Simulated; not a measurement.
**SiC (P6_3mc): Sc_Si, q = +1**

One charge state (+1) of a substitutional impurity in SiC (P6_3mc), run in a cell of 108 host atoms with 1 Si taken out and 1 Sc put in.

Method: plane-wave PAW DFT, r2SCAN; relaxation and single points of a defect supercell at fixed charge in a uniform background.

## (1) Set-up

The cell holds 108 atoms: 53 Si, 54 C and 1 Sc. Its edges and angles: a = 9.236 Å, b = 9.236 Å, c = 15.108 Å, α = 90.0°, β = 90.0°, γ = 120.0°. It derives from SiC (space group P6_3mc). Nearest the centre at fractional (0.667, 0.667, 0.500): Sc101 at 0.00 Å, C71 at 1.89 Å, C107 at 1.89 Å, C59 at 1.89 Å, C104 at 1.89 Å, Si77 at 3.08 Å, Si53 at 3.08 Å, Si5 at 3.08 Å. The cell carries charge +1.

The host's dielectric constants go in as inputs: (7.09, 7.09, 7.35) for the electrons alone, (10.43, 10.43, 10.95) with the ions, computed on the host (DFPT, PBEsol, on the r2SCAN cell), and a cell off the functional's own equilibrium shifts the ionic part.

The cell's shortest repeat is 9.2 Å.

Spin is on, and the cell's moment is fixed at 2 μB.

## (2) Relaxation, r2SCAN

Random displacements of about 0.05 Å break the site symmetry at the start, so that the relaxation can reach a distorted minimum if there is one. Forces are taken at one point at (¼, ¼, ¼). The cell holds 1 electron fewer than the neutral one, with a uniform background that keeps it neutral on the whole. The moment is locked at 2 μB to get this spin state; other moments, where tried, are runs of their own.

Contents of qp1_M2.relax/input.yaml:

```yaml
crystal:
  lattice:
    - [3.07866498, 0.0, 0.0]
    - [-1.53933249, 2.66620208, 0.0]
    - [0.0, 0.0, 15.1078644]
  atoms:
    - { symbol: Si, position: [0.33333333, 0.66666667, 0.8329854] }
    - { symbol: Si, position: [0.66666667, 0.33333333, 0.3329854] }
    - { symbol: Si, position: [0.66666667, 0.33333333, 0.66650102] }
    - { symbol: Si, position: [0.33333333, 0.66666667, 0.16650102] }
    - { symbol: Si, position: [0.0, 0.0, 0.49972248] }
    - { symbol: Si, position: [0.0, 0.0, 0.99972248] }
    - { symbol: C, position: [0.0, 0.0, 0.87436694] }
    - { symbol: C, position: [0.0, 0.0, 0.37436694] }
    - { symbol: C, position: [0.33333333, 0.66666667, 0.70799668] }
    - { symbol: C, position: [0.66666667, 0.33333333, 0.20799668] }
    - { symbol: C, position: [0.66666667, 0.33333333, 0.54152848] }
    - { symbol: C, position: [0.33333333, 0.66666667, 0.04152848] }
  supercell: [3, 3, 1]
  defects: [{ substitution: { at: 100, symbol: Sc } }]
total_charge: 1
basis:
  ecutwfc: 500
  xc_grid: 2
hamiltonian:
  xc: r2scan
  pseudopotentials: { kind: paw, paw: { folder: soft_1 } }
kpoints:
  mp_grid: { grid: [1, 1, 1], shift: [0.25, 0.25, 0.25] }
magnetization:
  spin_polarized: true
  initial_magnetization: 2
  spin_locking: { lock_magnetization: hard }
scf:
  occupations: { method: fixed }
  max_iter: 60
output:
  forces: true
  charged_corrections:
    epsilon: [7.09, 7.09, 7.35]
    static_epsilon: [10.43, 10.43, 10.95]
relax:
  f_tol: 0.02
  max_steps: 80
  random_displacement: { amplitude: 0.05, seed: 6261 }
checkpoint:
  write: "../qp1_M2.relax.run"
  compress: false
  write_wavefunctions: true
  write_every: 100000
```

On the command line:

```
> dft run input.yaml --threads 4 --pin off --max-ram 15073MiB --backend cpu --events-out ev --progress --plain --runs-dir out
```

Numbers of over 12 decimals in the logs are rounded to 6 here.

What it wrote:

```text
[... repeated set-up lines and file paths are left out, and long positions are rounded to six places ...]
Warning: This run holds its total moment fixed (magnetization.spin_locking.lock_magnetization: hard) and mixes its density by anderson or broyden (scf.mixing.algorithm, typed or taken by auto). [...]
Engine: dft, aarch64-unknown-linux-gnu
Pseudopotentials: kind: paw
Pseudopotential: Si, paw, valence charge 4, recommended cutoff 500 eV (meta_gga), soft_1/Si.paw
Pseudopotential: C, paw, valence charge 4, recommended cutoff 500 eV (meta_gga), soft_1/C.paw
Pseudopotential: Sc, paw, valence charge 11, recommended cutoff 500 eV (meta_gga), soft_1/Sc.paw
Functional definition: r2SCAN
  parameter k0 = 0.174
  parameter k1 = 0.065
  parameter a1 = 4.9479
  exchange = r2scan_x(k0 = k0, k1 = k1, a1 = a1)
  correlation = r2scan_c
Crystal: 108 atoms, lattice volume = 1116.095 Å³
Basis set: ecut = 500 eV, 28399 PW (Γ), exchange–correlation on 144×144×240 points (8 copies of the dense FFT grid, shifted against one another)
Bands: 328, of which v1, the nominal top of the filled ones, is band 219 counted from 1 (218 counted from 0)
Symmetry: 1 space group operations
k-points: 1
Non-local potential: Si, projectors of the file, l = 0: 2, l = 1: 2, l = 2: 1
Non-local potential: C, projectors of the file, l = 0: 2, l = 1: 2, l = 2: 1
Non-local potential: Sc, projectors of the file, l = 0: 3, l = 1: 2, l = 2: 3, l = 3: 1
PAW form: soft (Blöchl's): semilocal exchange-correlation on the pseudo side does not see the compensation charge
PAW frozen core: Si, regenerated for the run's functional (the file was generated under x = pbe(κ = 0.804, μ = 0.219515), c = pbe(β = 0.066725))
PAW frozen core: C, regenerated for the run's functional (the file was generated under x = pbe(κ = 0.804, μ = 0.219515), c = pbe(β = 0.066725))
PAW frozen core: Sc, regenerated for the run's functional (the file was generated under x = pbe(κ = 0.804, μ = 0.219515), c = pbe(β = 0.066725))
PAW one-centre angular grid: Si, 302 points (default); XC on 160 Gauss nodes
PAW one-centre angular grid: C, 302 points (default); XC on 219 of its mesh's 2255 points in the sphere
PAW one-centre angular grid: Sc, 590 points (default); XC on 224 Gauss nodes
Initial density: superposition of atomic densities (chi_scale 0.1, normalization cell, long waves kept (reshape's long-wave potential 0.46 eV rms))
Starting moments: Σ|m| = 2 μB on 108 of 108 sites
Initial wavefunctions: pseudopotential atomic-orbital guess
Functional: x = r2scan, c = r2scan; τ floored in thin density (d = 2e-4 eV/Å³)
SCF iter   1: F=—  HF=-49719.780205 eV  |F-HF|=—  |Δ(HF+E_count)|=         —  Δρ=7.33e-2 (↑7.33e-2 ↓7.19e-2)  dr2=3.26e2  dr2_τ=7.48e0  dr2_m=4.51e-2  M=2.000 μB ∫|m|=2.009 μB  β_m=1.20  ethr=3.10e-3  ⟨swp⟩=4.0  Hψ=2232  notcnv=0  defer=212
preconditioner: auto → Resta (q_TF=auto, 2.334 Å⁻¹)  ε∞=4.0  [insulator: Δε(μ)=0.146 eV  Ē_g=13.419 eV  n_scr=244 (ndim 8)  ℏωp=23.0 eV  f_vac=0.000  ε∞_Penn≈4.0]
spin=Collinear: Resta preconditioning applied to the charge; magnetization (m = ρ↑ − ρ↓) channel mixes plain (no charge-response kernel on spin).
SCF iter   2: F=—  HF=-49656.740011 eV  |F-HF|=—  |Δ(HF+E_count)|=    6.30e1  Δρ=4.27e-2 (↑4.27e-2 ↓4.24e-2)  dr2=1.07e2  dr2_τ=3.87e-1  dr2_m=1.19e-2  M=2.000 μB ∫|m|=2.270 μB  β_m=1.20  ethr=3.10e-3  ⟨swp⟩=3.0  Hψ=1124  notcnv=0  defer=212  κ⁻¹=1.0e0(r=1)
SCF iter   3: F=—  HF=-49637.585663 eV  |F-HF|=—  |Δ(HF+E_count)|=    1.92e1  Δρ=1.91e-2 (↑1.59e-2 ↓1.91e-2)  dr2=1.41e1  dr2_τ=8.24e-2  dr2_m=2.65e-1  M=2.000 μB ∫|m|=2.717 μB  β_m=1.20  ethr=3.10e-3  ⟨swp⟩=3.5  Hψ=1583  notcnv=0  defer=212  κ⁻¹=7.1e-2(r=2)
SCF iter   4: F=—  HF=-49637.708411 eV  |F-HF|=—  |Δ(HF+E_count)|=   1.23e-1  Δρ=1.33e-2 (↑1.28e-2 ↓1.33e-2)  dr2=7.07e0  dr2_τ=2.30e-2  dr2_m=1.20e-2  M=2.000 μB ∫|m|=2.439 μB  β_m=1.20  ethr=3.10e-3  ⟨swp⟩=1.5  Hψ=674  notcnv=0  defer=212  κ⁻¹=8.9e-3(r=3)
SCF iter   5: F=—  HF=-49638.485724 eV  |F-HF|=—  |Δ(HF+E_count)|=   7.77e-1  Δρ=1.01e-2 (↑5.22e-3 ↓1.01e-2)  dr2=7.25e0  dr2_τ=3.84e-2  dr2_m=1.89e-1  M=2.000 μB ∫|m|=2.531 μB  β_m=1.20  ethr=1.62e-3  ⟨swp⟩=3.0  Hψ=877  notcnv=0  defer=214  κ⁻¹=1.1e-3(r=4)
SCF iter   6: F=—  HF=-49638.185831 eV  |F-HF|=—  |Δ(HF+E_count)|=   3.00e-1  Δρ=5.98e-3 (↑5.23e-3 ↓5.98e-3)  dr2=1.30e0  dr2_τ=8.10e-3  dr2_m=2.23e-2  M=2.000 μB ∫|m|=2.287 μB  β_m=1.20  ethr=1.62e-3  ⟨swp⟩=2.5  Hψ=567  notcnv=0  defer=214  κ⁻¹=8.5e-4(r=5)
SCF iter   7: F=—  HF=-49638.280167 eV  |F-HF|=—  |Δ(HF+E_count)|=   9.43e-2  Δρ=2.84e-3 (↑2.37e-3 ↓2.84e-3)  dr2=3.65e-1  dr2_τ=2.00e-3  dr2_m=9.61e-3  M=2.000 μB ∫|m|=2.303 μB  β_m=1.20  ethr=2.96e-4  ⟨swp⟩=2.0  Hψ=465  notcnv=0  defer=214  κ⁻¹=7.2e-4(r=6)
SCF iter   8: F=—  HF=-49638.307257 eV  |F-HF|=—  |Δ(HF+E_count)|=   2.71e-2  Δρ=1.43e-3 (↑7.61e-4 ↓1.43e-3)  dr2=6.13e-2  dr2_τ=6.74e-4  dr2_m=4.34e-3  M=2.000 μB ∫|m|=2.313 μB  β_m=1.20  ethr=8.33e-5  ⟨swp⟩=3.5  Hψ=892  notcnv=0  defer=214  κ⁻¹=1.8e-4(r=7)
SCF iter   9: F=—  HF=-49638.311026 eV  |F-HF|=—  |Δ(HF+E_count)|=   3.77e-3  Δρ=8.93e-4 (↑5.82e-4 ↓8.93e-4)  dr2=3.08e-2  dr2_τ=1.44e-4  dr2_m=1.08e-3  M=2.000 μB ∫|m|=2.295 μB  β_m=1.20  ethr=1.40e-5  ⟨swp⟩=2.5  Hψ=1002  notcnv=0  defer=214  κ⁻¹=3.9e-5(r=8)
SCF iter  10: F=—  HF=-49638.311985 eV  |F-HF|=—  |Δ(HF+E_count)|=   9.59e-4  Δρ=5.62e-4 (↑3.71e-4 ↓5.62e-4)  dr2=1.39e-2  dr2_τ=1.28e-4  dr2_m=7.51e-4  M=2.000 μB ∫|m|=2.292 μB  β_m=1.20  ethr=7.02e-6  ⟨swp⟩=3.0  Hψ=895  notcnv=0  defer=214  κ⁻¹=2.4e-5(r=8)
SCF iter  11: F=—  HF=-49638.312429 eV  |F-HF|=—  |Δ(HF+E_count)|=   4.43e-4  Δρ=2.83e-4 (↑2.48e-4 ↓2.83e-4)  dr2=2.32e-3  dr2_τ=1.74e-5  dr2_m=5.78e-5  M=2.000 μB ∫|m|=2.287 μB  β_m=1.20  ethr=3.17e-6  ⟨swp⟩=2.0  Hψ=856  notcnv=0  defer=214  κ⁻¹=4.5e-5(r=8)
SCF iter  12: F=—  HF=-49638.312150 eV  |F-HF|=—  |Δ(HF+E_count)|=   2.79e-4  Δρ=1.79e-4 (↑1.73e-4 ↓1.79e-4)  dr2=8.56e-4  dr2_τ=7.28e-6  dr2_m=1.26e-5  M=2.000 μB ∫|m|=2.287 μB  β_m=1.20  ethr=5.29e-7  ⟨swp⟩=2.0  Hψ=1094  notcnv=0  defer=214  κ⁻¹=1.4e-5(r=8)
SCF iter  13: F=—  HF=-49638.312443 eV  |F-HF|=—  |Δ(HF+E_count)|=   2.94e-4  Δρ=8.96e-5 (↑6.88e-5 ↓8.96e-5)  dr2=2.18e-4  dr2_τ=1.78e-6  dr2_m=9.38e-6  M=2.000 μB ∫|m|=2.286 μB  β_m=1.20  ethr=1.95e-7  ⟨swp⟩=2.5  Hψ=886  notcnv=0  defer=214  κ⁻¹=6.8e-6(r=8)
SCF iter  14: F=—  HF=-49638.312486 eV  |F-HF|=—  |Δ(HF+E_count)|=   4.28e-5  Δρ=4.52e-5 (↑3.95e-5 ↓4.52e-5)  dr2=6.09e-5  dr2_τ=5.56e-7  dr2_m=2.04e-6  M=2.000 μB ∫|m|=2.286 μB  β_m=1.20  ethr=4.98e-8  ⟨swp⟩=2.0  Hψ=888  notcnv=0  defer=214  κ⁻¹=2.7e-5(r=8)
[...]
SCF iter   5: F=—  HF=-49644.011477 eV  |F-HF|=—  |Δ(HF+E_count)|=   7.97e-5  Δρ=5.41e-5 (↑4.83e-5 ↓5.41e-5)  dr2=1.03e-4  dr2_τ=9.24e-7  dr2_m=2.22e-6  M=2.000 μB ∫|m|=2.318 μB  β_m=1.20  ethr=7.36e-8  ⟨swp⟩=2.0  Hψ=886  notcnv=0  defer=206  κ⁻¹=3.8e-3(r=4)
SCF iter   6: F=—  HF=-49644.011464 eV  |F-HF|=—  |Δ(HF+E_count)|=   1.28e-5  Δρ=1.45e-5 (↑1.35e-5 ↓1.45e-5)  dr2=5.35e-6  dr2_τ=8.70e-8  dr2_m=1.82e-7  M=2.000 μB ∫|m|=2.318 μB  β_m=1.20  ethr=2.34e-8  ⟨swp⟩=2.0  Hψ=888  notcnv=0  defer=206  κ⁻¹=4.6e-4(r=5)
SCF iter   7: F=—  HF=-49644.011029 eV  |F-HF|=—  |Δ(HF+E_count)|=   4.35e-4  Δρ=9.22e-6 (↑8.56e-6 ↓9.22e-6)  dr2=2.43e-6  dr2_τ=2.52e-8  dr2_m=8.46e-8  M=2.000 μB ∫|m|=2.318 μB  β_m=1.20  ethr=1.22e-9  ⟨swp⟩=2.0  Hψ=886  notcnv=0  defer=206  κ⁻¹=2.1e-4(r=6)
SCF iter   8: F=—  HF=-49644.011030 eV  |F-HF|=—  |Δ(HF+E_count)|=   8.82e-7  Δρ=4.05e-6 (↑3.38e-6 ↓4.05e-6)  dr2=4.89e-7  dr2_τ=5.20e-9  dr2_m=1.64e-8  M=2.000 μB ∫|m|=2.318 μB  β_m=1.20  ethr=5.56e-10  ⟨swp⟩=2.0  Hψ=888  notcnv=0  defer=206  κ⁻¹=5.8e-5(r=7)
SCF iter   9: F=—  HF=-49644.011030 eV  |F-HF|=—  |Δ(HF+E_count)|=   1.74e-7  Δρ=1.36e-6 (↑1.09e-6 ↓1.36e-6)  dr2=5.40e-8  dr2_τ=5.32e-10  dr2_m=1.65e-9  M=2.000 μB ∫|m|=2.318 μB  β_m=1.20  ethr=2.28e-11  ⟨swp⟩=2.5  Hψ=1890  notcnv=0  κ⁻¹=9.6e-6(r=8)
SCF iter  10: F=-49644.011031 eV  HF=-49644.011031 eV  |F-HF|=8.73e-10  |Δ(HF+E_count)|=   1.67e-8  Δρ=7.89e-7 (↑6.56e-7 ↓7.89e-7)  dr2=1.90e-8  dr2_τ=1.67e-10  dr2_m=3.46e-10  M=2.000 μB ∫|m|=2.318 μB  ethr=1.23e-11  ⟨swp⟩=3.0  Hψ=1401  notcnv=0
SCF 11 converged in 10 iterations: F = -49644.011031 eV  dr2 = 1.90e-8
relax step  11: F+E_penalty+E_count = -49644.01103050 eV  Δ(F+E_penalty+E_count) = -4.314e-4 eV  max|allowed force component| = 1.256e-2 eV/Å  Δτ_max = 0.0104 Å  (10 SCF iters, accepted)
NSCF: frozen V_eff on 1 k-points
the band table was solved once a step of the walk had ended and its energy, with any forces and stress, was formed, with the checks that follow a solve (3468 applications of the Hamiltonian). They found nothing against the state; [...]
iter 1 solved again at ethr=4.30e-12 eV; its pass at ethr=3.10e-3 eV (dr2=1.88e-8 eV) is discarded
SCF iter   1: F=—  HF=-49644.011031 eV  |F-HF|=—  |Δ(HF+E_count)|=         —  Δρ=7.88e-7 (↑6.56e-7 ↓7.88e-7)  dr2=1.89e-8  dr2_τ=1.67e-10  dr2_m=3.46e-10  M=2.000 μB ∫|m|=2.318 μB  β_m=1.20  ethr=4.30e-12  ⟨swp⟩=1.0  Hψ=1826  notcnv=0
SCF iter   2: F=-49644.011031 eV  HF=-49644.011031 eV  |F-HF|=9.97e-10  |Δ(HF+E_count)|=   3.90e-9  Δρ=5.75e-7 (↑5.10e-7 ↓5.75e-7)  dr2=1.06e-8  dr2_τ=6.54e-11  dr2_m=7.22e-11  M=2.000 μB ∫|m|=2.318 μB  ethr=4.30e-12  ⟨swp⟩=3.0  Hψ=1144  notcnv=0
SCF 12 converged in 2 iterations: F = -49644.011031 eV  dr2 = 1.06e-8
NSCF: frozen V_eff on 1 k-points
the band table was solved once a step of the walk had ended and its energy, with any forces and stress, was formed, with the checks that follow a solve (2114 applications of the Hamiltonian). They found nothing against the state; [...]
SCF converged after 2 iterations
Stability not checked: this state was not tested for a lower state beside it, because the mixer in use, unlike msr1, does not test its closes by its own steps (another_mixer; see scf.mixing.algorithm and scf.lower_state_search)
Magnetization: 2.0000 μB (220.0000 up, 218.0000 down)
Absolute magnetization: 2.3232 μB (∫|ρ↑−ρ↓|, with the PAW one-centre terms)
Spin contamination: 0.0115 ħ² per cell (⟨S²⟩ above its minimum at these occupations)
Per-site moments (μB) at R_I (Å): [(1.994383479772723e-5, 0.775505), (-0.000397048, 0.776044), (-0.000343444, 0.776162), [... 105 left out ...]
Free energy (F): -49644.011031 eV
Harris-Foulkes:  -49644.011031 eV  (|F-HF|=9.97e-10)
Internal energy: -49644.011031 eV  (E = F + TS)
E sigma→0 (E₀):  -49644.011031 eV
Fermi energy:    9.191514 (↑ 9.191514, ↓ 9.178154) eV
--- Per-component energies (eV) ---
  E_band       = 1210.936767
  E_kinetic    = 7371.018826
  E_local      = -6115.184133  (includes V_loc(G=0)·N_el)
  E_nonlocal   = 2500.720804
  E_hartree    = 2126.053287
  E_xc         = -5500.148647
  E_vxc        = -6416.001211  (∫ρ·V_xc dr)
  E_paw        = -33955.133466  (= ΣΔE_a)
  E_vpaw       = -682.604934  (= ΣTr[D̂ρ^β])
  E_aug_tail   = 0.000804  (compensation charges beyond the density's cutoff)
  E_vtau       = 300.880352  (kinetic-family band-sum trace: ∫τ·v_τ [+ j·A + Jᵃ·Aᵃ] dr)
  E_ewald      = -16065.711272
  E_core_change = -5.627235  (= ΣΔE_core)
  E_smearing   = -0.000000  (= −TS)
  E_closure    = 0.000000  (closes the sum)
  E_deformation_potential = 18.224609  (in the stress; not in F)
  Σ components = -49644.011031   (vs F -49644.011031, Δ=0.00e0)
--- Forces (eV/Å), atoms counted from 1 ---
  atom   1  Si    -0.00044109    -0.00172254    -0.00034043
  atom   2  Si    -0.00190894    -0.00161350    -0.00143230
  [... 2 atoms left out ...]
  atom   5  Si     0.00158171     0.00262856    -0.00122713
  [... 47 atoms left out ...]
  atom  53  Si    -0.00567916    -0.00241767    -0.00036819
  [... 5 atoms left out ...]
  atom  59  C     -0.00043694    -0.00942616     0.00654321
  [... 5 atoms left out ...]
  atom  65  Si     0.00179777    -0.00063369     0.00108273
  [... 5 atoms left out ...]
  atom  71  C      0.00159109    -0.00723103    -0.00338918
  [... 5 atoms left out ...]
  atom  77  Si    -0.00378830     0.00400479     0.00053561
  [... 11 atoms left out ...]
  atom  89  Si     0.00287761     0.00265750    -0.00360984
  [... 11 atoms left out ...]
  atom 101  Sc    -0.00133030     0.01225732    -0.00530348
  [... 2 atoms left out ...]
  atom 104  C     -0.00362694     0.00014484     0.01230469
  [... 2 atoms left out ...]
  atom 107  C      0.00323414     0.00017600     0.00250259
  [... 1 atom left out ...]
  max |Σ_I F_I| component: 3.02e-2 eV/Å
--- Charged-cell corrections in eV (Makov–Payne, q = +1.000 e, ε = [10.430, 10.430, 10.950]) ---
  F (periodic)     = -49644.011031  (uncorrected; the corrections below are reported, never added to it)
  E_corr1          = +0.166523  (monopole, q²α_M/2ε̄L, of the cell on which ε is isotropic)
  F Makov-Payne    = -49643.844508  (F + E_corr1; no measured alignment; for a localised charge, not one spread in a band: unchecked)
  no potential alignment in this run, which stands beside a crystal: run the host's input off dft write-host-input, and read the two finished runs by dft place-levels (neither reads a slab, a wire or a sheet, whose cell leaves a vacuum)
--- Band table (eV) ---
  k-point 0 ↑: bands = ["-40.8740", "-18.7889", "-18.6552", "-18.6209", [... 320 left out ...] "18.1478", "18.1893", "18.2117", "18.2422"]
  k-point 0 ↓: bands = ["-40.6277", "-18.4355", "-18.4214", "-18.4127", [... 320 left out ...] "18.1670", "18.2046", "18.2256", "18.2612"]
--- Relaxed structure (11 steps of the walk, 10 accepted, 0 SCFs on fresh bases) ---
  F+E_penalty+E_count = -49644.01103050 eV   max|allowed force component| = 1.256e-2 eV/Å
  atoms:
    - { symbol: Si, position: [0.111586, 0.221992, 0.832794] }
    - { symbol: Si, position: [0.222121, 0.111390, 0.332181] }
    [... 2 atoms left out ...]
    - { symbol: Si, position: [0.001719, 0.000889, 0.499878] }
    [... 47 atoms left out ...]
    - { symbol: Si, position: [0.331589, 0.330821, 0.499903] }
    [... 5 atoms left out ...]
    - { symbol: C, position: [0.546351, 0.424969, 0.545662] }
    [... 5 atoms left out ...]
    - { symbol: Si, position: [0.326450, 0.665464, 0.498833] }
    [... 5 atoms left out ...]
    - { symbol: C, position: [0.538525, 0.795474, 0.547883] }
    [... 5 atoms left out ...]
    - { symbol: Si, position: [0.668515, 0.007027, 0.498782] }
    [... 11 atoms left out ...]
    - { symbol: Si, position: [0.667298, 0.333828, 0.499574] }
    [... 11 atoms left out ...]
    - { symbol: Sc, position: [0.659937, 0.670323, 0.494618] }
    [... 2 atoms left out ...]
    - { symbol: C, position: [0.666204, 0.667762, 0.353731] }
    [... 2 atoms left out ...]
    - { symbol: C, position: [0.905691, 0.785864, 0.545053] }
    [... 1 atom left out ...]
```

Elapsed: 16 min, on 4 threads of Arm Neoverse V1, shared host; peak memory 5.4 GiB.

Relaxation path:

```tsv
step	energy less that of the first step (eV)	largest force component (eV/Å)
1	0.0000	7.5709
2	-4.5430	2.5733
3	-5.6578	0.3310
4	-5.6761	0.2415
5	-5.6809	0.2571
6	-5.6906	0.0734
7	-5.6932	0.1004
8	-5.6966	0.0628
9	-5.6580	0.5266
10	-5.6981	0.0316
11	-5.6985	0.0126
```

Relaxation step 9 was tried and not accepted.

The atoms that moved most (Å, from the sites as typed, ahead of the random displacement, the mean shift of all atoms taken out):

```tsv
atom	dx	dy	dz	length
C104	-0.007	0.006	-0.305	0.305
C71	-0.237	0.139	0.103	0.293
C59	0.007	-0.158	0.070	0.173
C107	0.120	0.062	0.060	0.148
Sc101	-0.077	0.027	-0.070	0.107
Si62	-0.048	0.030	-0.053	0.078
Si63	-0.015	0.010	0.064	0.067
Si98	0.041	0.028	-0.043	0.066
```

The largest force component ends at 0.0126 eV/Å, within the tolerance of 0.02 eV/Å. The energy fell by 5.70 eV, counted from the randomly displaced start.

Neighbours of Sc101 at the end:

```tsv
atom	distance (Å)
C107	2.109
C59	2.110
C104	2.130
C71	2.130
Si62	3.056
Si65	3.059
Si77	3.072
Si53	3.086
Si50	3.106
Si5	3.107
Si98	3.122
Si89	3.143
```

[end of part 1 of 2]

[Logs are printed without paths, hosts, clocks, repeated set-up lines and the standing remarks that a program may print on its own settings, such as how far it seeks lower states.]

[Hosts, paths, dates, database ids (printed as entryN), source tags and the programs' standing remarks are cut or masked in the printed files.]

[A defect's name tells the site on which it was built; relaxed atoms can leave that site.]

[For some hosts the program warned that the k-mesh of the response run may be too coarse for force constants and the static dielectric constant; such warnings are not shown here.]
